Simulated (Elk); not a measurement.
## How HfS2 absorbs and reflects light

Wanted: where HfS2 starts to absorb, how strongly, and its refractive index.

Program: Elk 11.2.3 (patched build). Level of theory: DFT, PBE, all-electron APW+lo, Dirac cores, scalar-relativistic bands, independent-particle optical response without local fields. Results are calculated unless marked as measured.

## Step 1: The starting structure

The structure is trigonal, space group P-3m1 (No. 164). Conventional cell: a = 3.640 Å, b = 3.640 Å, c = 6.056 Å, α = 90.00°, β = 90.00°, γ = 120.00°. Hf has 6 S at 2.54 Å nearest. Nearest to S lie 3 Hf at 2.54 Å. Farther neighbours and most contacts between anions are not listed.

## Step 2: Ground state

First the ground state: is it a metal or has it a gap?

This step: DFT, PBE, all-electron APW+lo, Dirac cores, scalar-relativistic bands, ground state (Elk 11.2.3 (patched build)).

elk.in

```
tasks
  0
  120

xctype
  20

nempty
  14

lorbcnd
  .true.

rgkmax
  7.0

swidth
  0.0018375

maxscl
  100

epsengy
  1e-05

sppath
  './'

avec
  6.877968485784 0.000000000000 0.000000000000
  -3.438984242892 5.956495435118 0.000000000000
  0.000000000000 0.000000000000 11.443354598862

atoms
  2
  'Hf.in'
  1
  0.000000000000 0.000000000000 0.000000000000   0.000 0.000 0.000
  'S.in'
  2
  0.333333333333 0.666666666667 0.236047950000   0.000 0.000 0.000
  0.666666666667 0.333333333333 0.763952050000   0.000 0.000 0.000

ngridk
  10 10 5
```

On the command line:

```sh
> OMP_NUM_THREADS=4 elk
```

The next run changes these lines of the input before it:

```diff
@@ -1,4 +1,7 @@
 tasks
-  0
-  120
+  121
+
+optcomp
+  1 1
+  3 3
 
@@ -17,9 +20,7 @@
 swidth
-  0.0018375
+  0.0036749
 
-maxscl
-  100
-
-epsengy
-  1e-05
+wplot
+  400 100 0
+  0.0 0.80849
```

**Question.** What will these runs give for the electronic dielectric constant ε∞, mean over x, y and z; and main peak of Im epsilon, first axis?

At this level (PBE, independent particles) HfS2 has a mean ε∞ = 9.23 and n = 3.32 at 1550 nm (E ∥ x), and Im ε peaks at 2.5 eV (E ∥ x). On the mesh the gap is 1.20 eV and the least direct gap 1.95 eV, so on this mesh the band edges lie at different points. Distinct maxima of Im ε, read by a parabola through the highest points, lie at 2.48 eV (22), 3.22 eV (11), 5.56 eV (9.3) and 6.30 eV (9.8) for E ∥ x.

| Item | Value |
| --- | --- |
| electronic dielectric constant ε∞, mean over x, y and z (by symmetry where fewer were run) (independent particles) | 9.23 |
| main peak of Im epsilon, first axis | 2.48 eV |
| centre of weight of the strongest loss peak in the window, first axis | 19.4 eV |

The static values by axis are 10.38 (x), 6.94 (z). Excitons and phonon-assisted transitions are missing, and so are local fields; PBE gaps are as a rule too small, which pulls the onset down and ε∞ up. Spin-orbit coupling is left out although heavy atoms are present. The sum runs over mesh points, so small or evenly spaced maxima can still be ripples of the mesh. The mesh misses the corner K of the hexagonal zone, so gaps read from it can be too wide where band edges lie there.

Run times and hardware (Elk, PBE, LAPW, HfS2, 3 atoms, k-mesh 10×10×5), all on 4 threads of Arm Neoverse V2, shared host:

| run | wall time |
| --- | --- |
| SCF | 20 s |
| independent-particle spectrum | 3.2 s |

Each time is that of one step. Some steps read the files of earlier runs, which need not all be listed here.

[Machine, clock and banner lines and Python warnings are left out of the logs.]

[Logs are printed without paths, hosts, clocks, repeated set-up lines and the standing remarks that a program may print on its own settings, such as how far it seeks lower states.]

[Hosts, paths, dates, database ids (printed as entryN), source tags and the programs' standing remarks are cut or masked in the printed files.]
